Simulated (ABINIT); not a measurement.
# Phonons of CsH (Fm-3m) against volume, part 2 of 5

Wanted: mode Grüneisen parameters of CsH (Fm-3m).

ABINIT 10.8.3; DFT LDA, scalar-relativistic, plane waves, PseudoDojo norm-conserving pseudopotentials.

So far. Step 3 (Relaxation): The volume changes by -12.7 % in this run and stands -12.7 % from the first cell. Step 6 (Zone-centre response): The acoustic modes at Γ come out as far as 0.1 cm⁻¹ from zero, where they should vanish, a small numerical error; the Born charges miss their sum rule by 0.0043 e, which is good.

The database entry behind the starting cell differs from later determinations by our own check (0.1 to 0.3 % short, probably kX units), so it need not match the best structure at ambient conditions.

## Step 7: Zone-centre analysis

anaddb reads the merged derivatives, imposes the acoustic sum rule and charge neutrality, and adds the LO-TO term along chosen directions.

The input, anaddb.abi:

```
ddb_filepath "gamma_DDB"
output_file "anaddb.abo"
outdata_prefix "anaddb"
asr 1
chneut 1
enunit 2
eivec 1
nph1l 1
qph1l 0.0 0.0 0.0 1.0
dieflag 1
nph2l 3
qph2l 
    1.0 0.0 0.0 0.0
    0.0 0.0 1.0 0.0
    1.0 1.0 1.0 0.0
```

The input, mrgddb.in:

```
gamma_DDB
merged
2
dfpt_gammao_DS2_DDB
gso_DDB
```

Started as:

```sh
mrgddb < mrgddb.in > mrgddb.log
OMP_NUM_THREADS=1 anaddb anaddb.abi > anaddb.log
```

Numbers of over 12 decimals in the logs are rounded to 6 here.

anaddb.abo, the main output file:

```text
[banners, grids, parts of the stress and lines that vanish by symmetry left out]
-outvars_anaddb: echo values of input variables ----------------------

 Flags :
[...]
Dielectric Tensor and Effective Charges
[...]
Effective charge tensors after
[...]
Phonon wavevector (reduced coordinates) :  0.00000  0.00000  0.00000
 Phonon energies in Hartree :
[...]
Phonon energies in meV     :
-  0.000000E+00  0.000000E+00  0.000000E+00  5.606959E+01  5.606959E+01
-  5.606959E+01
 Phonon frequencies in cm-1    :
-  0.000000E+00  0.000000E+00  0.000000E+00  4.522317E+02  4.522317E+02
-  4.522317E+02
 Phonon frequencies in Thz     :
-  0.000000E+00  0.000000E+00  0.000000E+00  1.355757E+01  1.355757E+01
-  1.355757E+01
 Phonon energies in Kelvin  :
-  0.000000E+00  0.000000E+00  0.000000E+00  6.506605E+02  6.506605E+02
-  6.506605E+02
[...]
-  1  0.00000000E+00  0.00000000E+00  2.02398817E-03
-     0.00000000E+00  0.00000000E+00  0.00000000E+00
-  2  0.00000000E+00  0.00000000E+00  2.02399342E-03
-     0.00000000E+00  0.00000000E+00  0.00000000E+00
[...]
-  1  0.00000000E+00 -2.02398817E-03  0.00000000E+00
-     0.00000000E+00  0.00000000E+00  0.00000000E+00
-  2  0.00000000E+00 -2.02399342E-03  0.00000000E+00
-     0.00000000E+00  0.00000000E+00  0.00000000E+00
[...]
-  1  2.02398818E-03  0.00000000E+00  0.00000000E+00
-     0.00000000E+00  0.00000000E+00  0.00000000E+00
-  2  2.02399343E-03  0.00000000E+00  0.00000000E+00
-     0.00000000E+00  0.00000000E+00  0.00000000E+00
[...]
-  1  0.00000000E+00  0.00000000E+00  1.76260522E-04
-     0.00000000E+00  0.00000000E+00  0.00000000E+00
-  2 -1.52908412E-06  7.44032375E-06 -2.32413831E-02
-     0.00000000E+00  0.00000000E+00  0.00000000E+00
[...]
-  1  0.00000000E+00  1.76260517E-04  0.00000000E+00
-     0.00000000E+00  0.00000000E+00  0.00000000E+00
-  2 -5.73032918E-06 -2.32413825E-02 -7.43994653E-06
-     0.00000000E+00  0.00000000E+00  0.00000000E+00
[...]
-  1  1.76260526E-04  0.00000000E+00  0.00000000E+00
-     0.00000000E+00  0.00000000E+00  0.00000000E+00
-  2 -2.32413836E-02  5.72983939E-06  1.53091846E-06
-     0.00000000E+00  0.00000000E+00  0.00000000E+00
[...]
-     1          0.000000    -0.000000    -0.000002     0.000002
-     2         -0.000000     0.000002    -0.000000     0.000002
-     3         -0.000002    -0.000000    -0.000000     0.000002
-     4          0.000077    -0.000373     1.165454     1.165454
-     5          0.000287     1.165454     0.000373     1.165454
-     6          1.165454    -0.000287    -0.000077     1.165454
[...]
-   1     Real    0.0000E+00  0.0000E+00  0.0000E+00  0.0000E+00  0.0000E+00  0.0000E+00  0.0000E+00
[...]
-   2     Real    0.0000E+00  0.0000E+00  0.0000E+00  0.0000E+00  0.0000E+00  0.0000E+00  0.0000E+00
[...]
-   3     Real    0.0000E+00  0.0000E+00  0.0000E+00  0.0000E+00  0.0000E+00  0.0000E+00  0.0000E+00
[...]
-   4     Real    3.1760E-12  7.5197E-11  7.3373E-04 -1.5454E-11  4.8273E-08 -2.3489E-07  7.3373E-04
[...]
-   5     Real    4.4604E-11  7.3373E-04  7.5189E-11  1.8091E-07  5.7911E-11  2.3488E-07  7.3373E-04
[...]
-   6     Real    7.3373E-04  4.4596E-11  3.1836E-12 -1.8089E-07 -4.8331E-08  1.1915E-11  7.3373E-04
[...]
Phonon at Gamma, with non-analyticity in the
[...]
Phonon energies in Hartree :
[...]
Phonon energies in meV     :
-  0.000000E+00  0.000000E+00  0.000000E+00  5.606959E+01  5.606959E+01
-  8.971457E+01
 Phonon frequencies in cm-1    :
-  0.000000E+00  0.000000E+00  0.000000E+00  4.522317E+02  4.522317E+02
-  7.235968E+02
 Phonon frequencies in Thz     :
-  0.000000E+00  0.000000E+00  0.000000E+00  1.355757E+01  1.355757E+01
-  2.169289E+01
 Phonon energies in Kelvin  :
-  0.000000E+00  0.000000E+00  0.000000E+00  6.506605E+02  6.506605E+02
-  1.041094E+03
[...]
-  1  0.00000000E+00  0.00000000E+00  2.02398817E-03
-     0.00000000E+00  0.00000000E+00  0.00000000E+00
-  2  0.00000000E+00  0.00000000E+00  2.02399342E-03
-     0.00000000E+00  0.00000000E+00  0.00000000E+00
[...]
Phonon at Gamma, with non-analyticity in the
[...]
Phonon energies in Hartree :
[...]
Phonon energies in meV     :
-  0.000000E+00  0.000000E+00  0.000000E+00  5.606959E+01  5.606959E+01
-  8.971457E+01
 Phonon frequencies in cm-1    :
-  0.000000E+00  0.000000E+00  0.000000E+00  4.522317E+02  4.522317E+02
-  7.235968E+02
 Phonon frequencies in Thz     :
-  0.000000E+00  0.000000E+00  0.000000E+00  1.355757E+01  1.355757E+01
-  2.169289E+01
 Phonon energies in Kelvin  :
-  0.000000E+00  0.000000E+00  0.000000E+00  6.506605E+02  6.506605E+02
-  1.041094E+03
[...]
Phonon at Gamma, with non-analyticity in the
[...]
Phonon energies in Hartree :
[...]
Phonon energies in meV     :
-  0.000000E+00  0.000000E+00  0.000000E+00  5.606959E+01  5.606959E+01
-  8.971457E+01
 Phonon frequencies in cm-1    :
-  0.000000E+00  0.000000E+00  0.000000E+00  4.522317E+02  4.522317E+02
-  7.235968E+02
 Phonon frequencies in Thz     :
-  0.000000E+00  0.000000E+00  0.000000E+00  1.355757E+01  1.355757E+01
-  2.169289E+01
 Phonon energies in Kelvin  :
-  0.000000E+00  0.000000E+00  0.000000E+00  6.506605E+02  6.506605E+02
-  1.041094E+03
[...]
-  1  1.63857874E-05 -2.02336198E-03 -4.76021458E-05
-     0.00000000E+00  0.00000000E+00  0.00000000E+00
-  2  1.63869131E-05 -2.02336615E-03 -4.76011862E-05
-     0.00000000E+00  0.00000000E+00  0.00000000E+00
[...]
-  1  2.02388795E-03  1.61054657E-05  1.20970231E-05
-     0.00000000E+00  0.00000000E+00  0.00000000E+00
-  2  2.02389212E-03  1.61044257E-05  1.20959727E-05
-     0.00000000E+00  0.00000000E+00  0.00000000E+00
[...]
-  1  2.99491620E-05  1.06931831E-04 -1.36880993E-04
-     0.00000000E+00  0.00000000E+00  0.00000000E+00
-  2 -3.94904054E-03 -1.40998314E-02  1.80488720E-02
-     0.00000000E+00  0.00000000E+00  0.00000000E+00
[...]
-  1  1.40765400E-04 -9.63194349E-05 -4.44459647E-05
-     0.00000000E+00  0.00000000E+00  0.00000000E+00
-  2 -1.85610626E-02  1.27005007E-02  5.86056186E-03
-     0.00000000E+00  0.00000000E+00  0.00000000E+00
[...]
Direction                     Dielectric constant
[...]
0.00000   0.00000   1.00000      9.32991620
   1.00000   1.00000   1.00000      9.32991620
-
```

It took 0.51 s on 1 thread of Arm Neoverse V1, shared host.

Read from the output:

* mean static dielectric constant: 9.330
* highest mode moved by the LO-TO term: 723.6 cm⁻¹

No LO-TO term; unit eigenvectors of the mass-weighted matrix, from anaddb's displacements. Modes at Γ, with each element's share of the kinetic energy:

```csv
mode,frequency (cm⁻¹),symmetry,Cs %,H %
1,0.0,acoustic,99,1
2,0.0,acoustic,99,1
3,0.0,acoustic,99,1
4,452.2,T1u,1,99
5,452.2,T1u,1,99
6,452.2,T1u,1,99
```

Displacements in mode 4 (452.2 cm⁻¹), the largest set to 1:
```
Cs1  0.00  0.00  0.01
H2   0.00  0.00 -1.00
```

Trace of the oscillator strength, degenerate modes summed. Lines of the infrared spectrum (strongest = 100):

```csv
position (cm⁻¹),lines merged,"IR intensity, relative"
452,3,100
```

Static dielectric tensor (ions relaxed, fixed cell):

```
9.33 0.00 0.00
0.00 9.33 0.00
0.00 0.00 9.33
```

The rule moves no optical mode by more than 0.1 cm⁻¹.

## Step 8: Phonons on a q mesh

Linear response treats each wavevector in the unit cell, with no supercell; the 2×2×2 mesh fixes the range of the force constants to be had.

The input, dfpt_q.abi:

```
ndtset 2

# wavevectors
qpt1 0.5 0.0 0.0
qpt2 0.5 0.5 0.0

# displacements
getwfk_filepath "gso_WFK"
getwfq_filepath "gso_WFK"
kptopt 3
nqpt 1
rfphon 1
rfatpol 1 2
rfdir 1 1 1
tolvrs 1.0d-10
prtwf 0

# basis, mesh and filling
ecut 31.0
ngkpt 6 6 6
nshiftk 1
shiftk 0.0 0.0 0.0
istwfk *1
occopt 1
nband 5
nstep 100
diemac 9.0
prtebands 0
prtgsr 0

# cell and atoms
acell 3*1.0 Angstrom
rprim 
    -3.047395585 0.0 3.047395585
    0.0 3.047395585 3.047395585
    -3.047395585 3.047395585 0.0
ntypat 2
znucl 55 1
natom 2
typat 1 2
xred 
    0.0 0.0 0.0
    0.5 0.5 0.5
pp_dirpath "./pseudo"
pseudos "Cs.upf, H.upf"
```

Started as:

```sh
OMP_NUM_THREADS=1 mpirun -n 4 abinit dfpt_q.abi > dfpt_q.log
```

dfpt_q.abo, the main output file:

```text
[banners, grids, parts of the stress and lines that vanish by symmetry left out]
- input  file    -> dfpt_q.abi
- output file    -> dfpt_q.abo
- root for input  files -> dfpt_qi
[...]
DATASET    1 : space group Fm -3 m (#225); Bravais cF (face-center cubic)
[...]
nfft =       91125          nkpt =         216
[...]
DATASET    2 : space group Fm -3 m (#225); Bravais cF (face-center cubic)
[...]
nfft =       91125          nkpt =         216
[...]
== DATASET  1 ==================================================================
[...]
cutoff_energies: {ecut:  31.0, pawecutdg:  -1.0, }
[...]
Perturbation : displacement of atom   1   along direction   1
[...]
-ETOT  1   1.518828     -7.286E+02 3.079E+00 1.753E+03
 ETOT  2   1.115838     -4.030E-01 6.894E-03 3.856E+01
 ETOT  3   1.111082     -4.756E-03 2.577E-04 6.606E+01
 ETOT  4   1.107764     -3.319E-03 2.447E-05 1.631E-01
 ETOT  5   1.107736     -2.781E-05 2.865E-06 1.158E-01
[...]
At SCF step   12       vres2   =  3.76E-11 < tolvrs=  1.00E-10 =>converged.
[...]
Perturbation : displacement of atom   1   along direction   2
[...]
-ETOT  1  0.926293     -6.274E+02 3.083E+00 2.235E+01
[...]
At SCF step   10       vres2   =  1.86E-11 < tolvrs=  1.00E-10 =>converged.
[...]
Perturbation : displacement of atom   2   along direction   1
[...]
-ETOT  1   2.324154     -6.244E+01 5.085E-01 2.035E+04
[...]
At SCF step   12       vres2   =  4.35E-12 < tolvrs=  1.00E-10 =>converged.
[...]
Perturbation : displacement of atom   2   along direction   2
[...]
-ETOT  1   1.125269     -6.238E+01 5.014E-01 1.820E+03
[...]
At SCF step   11       vres2   =  8.82E-13 < tolvrs=  1.00E-10 =>converged.
[...]
Phonon wavevector (reduced coordinates) :  0.50000  0.00000  0.00000
 Phonon energies in Hartree :
[...]
Phonon frequencies in cm-1    :
-  4.180738E+01  4.180738E+01  6.408537E+01  5.672646E+02  5.672646E+02
-  7.396676E+02
[...]
== DATASET  2 ==================================================================
[...]
cutoff_energies: {ecut:  31.0, pawecutdg:  -1.0, }
[...]
Perturbation : displacement of atom   1   along direction   1
[...]
-ETOT  1   1.358567     -6.931E+02 3.081E+00 6.163E+02
[...]
At SCF step   10       vres2   =  8.50E-11 < tolvrs=  1.00E-10 =>converged.
[...]
Perturbation : displacement of atom   2   along direction   1
[...]
-ETOT  1   1.289498     -6.303E+01 2.659E-01 7.263E+03
[...]
ETOT 11  0.619654     -6.537E-13 1.956E-13 1.503E-10
 ETOT 12  0.619654      1.457E-12 1.463E-14 4.097E-12
 At SCF step   12       vres2   =  4.10E-12 < tolvrs=  1.00E-10 =>converged.
[...]
Phonon wavevector (reduced coordinates) :  0.50000  0.50000  0.00000
 Phonon energies in Hartree :
[...]
Phonon frequencies in cm-1    :
-  2.743424E+01  2.743424E+01  5.726841E+01  4.717352E+02  4.717352E+02
-  5.190176E+02
[...]
strten1     0.0000000000E+00  0.0000000000E+00  0.0000000000E+00
           strten2     0.0000000000E+00  0.0000000000E+00  0.0000000000E+00
================================================================================
```

Run time: 3.4 min. Hardware: 4 MPI ranks; 14 min of CPU time.

Numbers from this step:

* lowest mode on the q mesh (acoustic ones at the zone centre apart): 27.43 cm⁻¹

Frequencies (cm⁻¹) before the sum rule at the irreducible wavevectors but Γ, which is solved apart; negative means imaginary. Frequencies by wavevector:

```csv
q (fractions),star,mode 1,mode 2,mode 3,mode 4,mode 5,mode 6
0.5 0 0,4,41.81,41.81,64.09,567.3,567.3,739.7
0.5 0.5 0,3,27.43,27.43,57.27,471.7,471.7,519
```

## Step 9: Dispersion

anaddb transforms the dynamical matrices to force constants, with the dipole-dipole part treated apart, and back along the path; points of the mesh come back as solved, but for the sum rule and, in polar crystals, the LO-TO term at Γ; the rest is interpolation.

The input, anaddb.abi:

```
ddb_filepath "all_DDB"
output_file "anaddb.abo"
outdata_prefix "anaddb"
ifcflag 1
ngqpt 2 2 2
nqshft 1
q1shft 0.0 0.0 0.0
asr 1
chneut 1
dipdip 1
dipquad 0
quadquad 0
enunit 0
eivec 0
nph1l 62
qph1l 
    0.0 5.0d-06 5.0d-06 1.0
    0.0 0.05 0.05 1.0
    0.0 0.1 0.1 1.0
    0.0 0.15 0.15 1.0
    0.0 0.2 0.2 1.0
    0.0 0.25 0.25 1.0
    0.0 0.3 0.3 1.0
    0.0 0.35 0.35 1.0
    0.0 0.4 0.4 1.0
    0.0 0.45 0.45 1.0
    0.0 0.5 0.5 1.0
    0.0 0.5125 0.4875 1.0
    0.0 0.525 0.475 1.0
    0.0 0.5375 0.4625 1.0
    0.0 0.55 0.45 1.0
    0.0 0.5625 0.4375 1.0
    0.0 0.575 0.425 1.0
    0.0 0.5875 0.4125 1.0
    0.0 0.6 0.4 1.0
    0.0 0.6125 0.3875 1.0
    0.0 0.625 0.375 1.0
    -0.375 0.375 0.0 1.0
    -0.3375 0.3375 0.0 1.0
    -0.3 0.3 0.0 1.0
    -0.2625 0.2625 0.0 1.0
    -0.225 0.225 0.0 1.0
    -0.1875 0.1875 0.0 1.0
    -0.15 0.15 0.0 1.0
    -0.1125 0.1125 0.0 1.0
    -0.075 0.075 0.0 1.0
    -0.0375 0.0375 0.0 1.0
    0.0 5.0d-06 0.0 1.0
    0.0 0.05 0.0 1.0
    0.0 0.1 0.0 1.0
    0.0 0.15 0.0 1.0
    0.0 0.2 0.0 1.0
    0.0 0.25 0.0 1.0
    0.0 0.3 0.0 1.0
    0.0 0.35 0.0 1.0
    0.0 0.4 0.0 1.0
    0.0 0.45 0.0 1.0
    0.0 0.5 0.0 1.0
    -0.025 0.5 0.025 1.0
    -0.05 0.5 0.05 1.0
    -0.075 0.5 0.075 1.0
    -0.1 0.5 0.1 1.0
    -0.125 0.5 0.125 1.0
    -0.15 0.5 0.15 1.0
    -0.175 0.5 0.175 1.0
    -0.2 0.5 0.2 1.0
    -0.225 0.5 0.225 1.0
    -0.25 0.5 0.25 1.0
    -0.225 0.5 0.275 1.0
    -0.2 0.5 0.3 1.0
    -0.175 0.5 0.325 1.0
    -0.15 0.5 0.35 1.0
    -0.125 0.5 0.375 1.0
    -0.1 0.5 0.4 1.0
    -0.075 0.5 0.425 1.0
    -0.05 0.5 0.45 1.0
    -0.025 0.5 0.475 1.0
    0.0 0.5 0.5 1.0
```

The input, mrgddb.in:

```
all_DDB
merged
3
dfpt_gammao_DS2_DDB
dfpt_qo_DS1_DDB
dfpt_qo_DS2_DDB
```

Started as:

```sh
mrgddb < mrgddb.in > mrgddb.log
OMP_NUM_THREADS=1 anaddb anaddb.abi > anaddb.log
```

anaddb.abo, the main output file:

```text
[banners, grids, parts of the stress and lines that vanish by symmetry left out]
-outvars_anaddb: echo values of input variables ----------------------

 Flags :
[...]
Dielectric Tensor and Effective Charges
[...]
Effective charge tensors after
[...]
Phonon wavevector (reduced coordinates) :  0.00000  0.00001  0.00001
 Phonon energies in Hartree :
[...]
Phonon frequencies in cm-1    :
-  0.000000E+00  0.000000E+00  0.000000E+00  4.522317E+02  4.522317E+02
-  7.235968E+02
[...]
Phonon wavevector (reduced coordinates) :  0.00000  0.05000  0.05000
 Phonon energies in Hartree :
[...]
Phonon frequencies in cm-1    :
-  6.749275E+00  6.749275E+00  1.508757E+01  4.575678E+02  4.575678E+02
-  7.224214E+02
[...]
Phonon wavevector (reduced coordinates) :  0.00000  0.10000  0.10000
 Phonon energies in Hartree :
[...]
Phonon frequencies in cm-1    :
-  1.276789E+01  1.276789E+01  2.906403E+01  4.713910E+02  4.713910E+02
-  7.181081E+02
[...]
Phonon wavevector (reduced coordinates) :  0.00000  0.15000  0.15000
 Phonon energies in Hartree :
[...]
Phonon frequencies in cm-1    :
-  1.768556E+01  1.768556E+01  4.105560E+01  4.883686E+02  4.883686E+02
-  7.086581E+02
[...]
Phonon wavevector (reduced coordinates) :  0.00000  0.20000  0.20000
 Phonon energies in Hartree :
[...]
Phonon frequencies in cm-1    :
-  2.148439E+01  2.148439E+01  5.052690E+01  5.025853E+02  5.025853E+02
-  6.918006E+02
  Phonon wavevector (reduced coordinates) :  0.00000  0.25000  0.25000
 Phonon energies in Hartree :
[...]
Phonon frequencies in cm-1    :
-  2.428133E+01  2.428133E+01  5.722810E+01  5.097045E+02  5.097045E+02
-  6.661658E+02
  Phonon wavevector (reduced coordinates) :  0.00000  0.30000  0.30000
 Phonon energies in Hartree :
[...]
Phonon frequencies in cm-1    :
-  2.617610E+01  2.617610E+01  6.108196E+01  5.080936E+02  5.080936E+02
-  6.323668E+02
  Phonon wavevector (reduced coordinates) :  0.00000  0.35000  0.35000
 Phonon energies in Hartree :
[...]
Phonon frequencies in cm-1    :
-  2.723764E+01  2.723764E+01  6.215186E+01  4.990942E+02  4.990942E+02
-  5.937609E+02
  Phonon wavevector (reduced coordinates) :  0.00000  0.40000  0.40000
 Phonon energies in Hartree :
[...]
Phonon frequencies in cm-1    :
-  2.759155E+01  2.759155E+01  6.085743E+01  4.866091E+02  4.866091E+02
-  5.566246E+02
  Phonon wavevector (reduced coordinates) :  0.00000  0.45000  0.45000
 Phonon energies in Hartree :
[...]
Phonon frequencies in cm-1    :
-  2.752454E+01  2.752454E+01  5.849065E+01  4.759273E+02  4.759273E+02
-  5.292008E+02
  Phonon wavevector (reduced coordinates) :  0.00000  0.50000  0.50000
 Phonon energies in Hartree :
[...]
Phonon frequencies in cm-1    :
-  2.743414E+01  2.743414E+01  5.726838E+01  4.717347E+02  4.717347E+02
-  5.190171E+02
  Phonon wavevector (reduced coordinates) :  0.00000  0.51250  0.48750
 Phonon energies in Hartree :
[...]
Phonon frequencies in cm-1    :
-  2.758559E+01  2.788533E+01  5.719839E+01  4.721011E+02  4.728346E+02
-  5.193420E+02
  Phonon wavevector (reduced coordinates) :  0.00000  0.52500  0.47500
 Phonon energies in Hartree :
[...]
Phonon frequencies in cm-1    :
-  2.802861E+01  2.917117E+01  5.698927E+01  4.731896E+02  4.760995E+02
-  5.203083E+02
  Phonon wavevector (reduced coordinates) :  0.00000  0.53750  0.46250
 Phonon energies in Hartree :
[...]
Phonon frequencies in cm-1    :
-  2.873145E+01  3.111930E+01  5.664355E+01  4.749677E+02  4.814268E+02
-  5.218904E+02
[...]
-  4.180736E+01  4.180736E+01  6.408535E+01  5.672642E+02  5.672642E+02
-  7.396673E+02
  Phonon wavevector (reduced coordinates) : -0.02500  0.50000  0.02500
 Phonon energies in Hartree :
[...]
Phonon frequencies in cm-1    :
-  4.176883E+01  4.200780E+01  6.385132E+01  5.655955E+02  5.666758E+02
-  7.358198E+02
  Phonon wavevector (reduced coordinates) : -0.05000  0.50000  0.05000
 Phonon energies in Hartree :
[...]
Phonon frequencies in cm-1    :
-  4.166797E+01  4.256042E+01  6.315444E+01  5.607760E+02  5.649060E+02
-  7.245465E+02
  Phonon wavevector (reduced coordinates) : -0.07500  0.50000  0.07500
 Phonon energies in Hartree :
[...]
Phonon frequencies in cm-1    :
-  4.154693E+01  4.333433E+01  6.201063E+01  5.533614E+02  5.619662E+02
-  7.066354E+02
  Phonon wavevector (reduced coordinates) : -0.10000  0.50000  0.10000
 Phonon energies in Hartree :
[...]
Phonon frequencies in cm-1    :
-  4.146981E+01  4.415540E+01  6.044822E+01  5.442644E+02  5.579482E+02
-  6.833377E+02
  Phonon wavevector (reduced coordinates) : -0.12500  0.50000  0.12500
 Phonon energies in Hartree :
[...]
Phonon frequencies in cm-1    :
-  4.151533E+01  4.485451E+01  5.851308E+01  5.347235E+02  5.530913E+02
-  6.562868E+02
  Phonon wavevector (reduced coordinates) : -0.15000  0.50000  0.15000
 Phonon energies in Hartree :
[...]
Phonon frequencies in cm-1    :
[...]
Phonon wavevector (reduced coordinates) : -0.02500  0.50000  0.47500
 Phonon energies in Hartree :
[...]
Phonon frequencies in cm-1    :
-  2.778385E+01  2.827407E+01  5.712851E+01  4.730820E+02  4.733014E+02
-  5.196611E+02
  Phonon wavevector (reduced coordinates) :  0.00000  0.50000  0.50000
 Phonon energies in Hartree :
[...]
Phonon frequencies in cm-1    :
-  2.743414E+01  2.743414E+01  5.726838E+01  4.717347E+02  4.717347E+02
-  5.190171E+02
-
```

Run time: 0.62 s. Hardware: 1 thread.

This step gave:

```
lowest frequency on the path : 0 cm⁻¹
```

Anaddb, dipole-dipole term. Phonon branches along the path, in cm⁻¹:

```csv
point,branch 1,branch 2,branch 3,branch 4,branch 5,branch 6
Γ,0,0,0,452,452,724
halfway,24,24,57,510,510,666
X,27,27,57,472,472,519
halfway,31,36,56,480,498,527
U,37,49,51,500,545,559
jump to K,37,49,51,500,545,559
halfway,30,40,53,512,543,708
Γ,0,0,0,452,452,724
halfway,33,33,46,513,513,732
L,42,42,64,567,567,740
halfway,42,45,58,535,553,656
W,45,45,48,532,534,534
halfway,34,40,54,500,503,531
X,27,27,57,472,472,519
```

The phonon branches as a text plot (rows in cm⁻¹):

```
    724 |***                     *******************
    693 |   ***                **                   **
    663 |      *             **                       *
    632 |       *           *                          *
    601 |        *         *                            *
    570 |         **      ******               *******
    539 |           *  ****  ** *            **     ***********
    509 |    *****   ********  *****       **           **  *****
    478 |  **     *******         ***    **                   ***
    447 |**                          ****
    416 |
    385 |
    354 |
    324 |
    293 |
    262 |
    231 |
    200 |
    170 |
    139 |
    108 |
     77 |        *                              *****
     46 |   ***** ******************       **********************
     15 |***************        ************                   **
         Γ           X  U|K            Γ         L        W     X
```

All branches are real along the path.

(Part 2 of 5 ends here.)

[Host names and launcher messages were left out of these logs when they were recorded.]

[Logs are printed without paths, hosts, clocks, repeated set-up lines and the standing remarks that a program may print on its own settings, such as how far it seeks lower states.]

[Hosts, paths, dates, database ids (printed as entryN), source tags and the programs' standing remarks are cut or masked in the printed files.]
